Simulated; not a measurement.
# Zn (P6_3/mmc, 2 atoms in the cell): heat capacity C_V against temperature, fitted and tested on a withheld row

The database entry behind the starting cell differs from later determinations by our own check (about 0.3 % long), so it need not match the best structure at ambient conditions.

System: Zn (P6_3/mmc, 2 atoms in the cell), 2 Zn in the cell. Cell as run: a = 2.596, b = 2.596, c = 4.880 Å, angles 90.0, 90.0, 120.0°, 2 atoms. From the study “Zn (P6_3/mmc, 2 atoms in the cell): phonons and vibrational spectra”.

Method: DFT PBEsol, scalar-relativistic, plane waves, PAW; PAW set soft_1. Settings shared by all rows: cutoff 420 eV, 24×24×10 k-mesh, 6×6×2 q-mesh, Methfessel-Paxton occupations, smearing width 0.2 eV, PAW set soft 1. These are harmonic frequencies at zero temperature: anharmonic shifts, linewidths and thermal expansion are left out.

Harmonic thermodynamic functions per atom, from the density of states. Interpolated from a 6×6×2 q mesh.

Computed values, one withheld:

| temperature (K) | heat capacity C_V (J/mol-atom/K) |
| --- | --- |
| 0 | 0.00 |
| 50 | 10.74 |
| 100 | 18.79 |
| 200 | 23.06 |
| 300 | 24.07 |
| 400 | 24.44 |
| 500 | ? |
| 600 | 24.72 |
| 700 | 24.78 |
| 800 | 24.82 |
| 900 | 24.84 |
| 1000 | 24.86 |

Fit the rows given and predict the heat capacity C_V at temperature = 500 K.

**Law.** At high temperature the harmonic heat capacity approaches 3R as C_V = 3R (1 − Θ²/20T² + b/T⁴), a parabola in 1/T², with Θ the second-moment Debye temperature. Only rows above 0.85 × 3R are used. In symbols, C_V = c0 + c1 w + c2 w², w = 10⁴/T², with heat capacity C_V in J/mol-atom/K.

**Fit.** Least squares on 8 rows gives c0 = 24.9431, c1 = -8.1446 and c2 = 2.451.

| temperature (K) | w | computed | fit | computed − fit |
| --- | --- | --- | --- | --- |
| 200 | 0.25 | 23.06 | 23.060 | 0.000 |
| 300 | 0.11111 | 24.07 | 24.068 | 0.002 |
| 400 | 0.0625 | 24.44 | 24.444 | -0.004 |
| 600 | 0.027778 | 24.72 | 24.719 | 0.001 |
| 700 | 0.020408 | 24.78 | 24.778 | 0.002 |
| 800 | 0.015625 | 24.82 | 24.816 | 0.004 |
| 900 | 0.012346 | 24.84 | 24.843 | -0.003 |
| 1000 | 0.01 | 24.86 | 24.862 | -0.002 |

The intercept, 24.94, stands against 3R = 24.94 J/(mol K). From the linear term, Θ = √(−20 × 10⁴ c1 / c0) = 256 K.

**Prediction.** At temperature = 500 K, w = 0.04, so the law predicts 24.621 J/mol-atom/K. The computed value is 24.62 J/mol-atom/K, within one unit of its last digit of the prediction. The row lies between fitted rows, so this is an interpolation. The miss is of the size of the rounding of the printed values.

Measured cost: 9.7 min on 8 threads of Intel Xeon at 2.70GHz, shared host (DFPT phonons, PBEsol, Zn, 2 atoms, k-mesh 24×24×10, cutoff 420 eV, q-mesh 6×6×2).

[Hosts, paths, dates, database ids (printed as entryN), source tags and the programs' standing remarks are cut or masked in the printed files.]
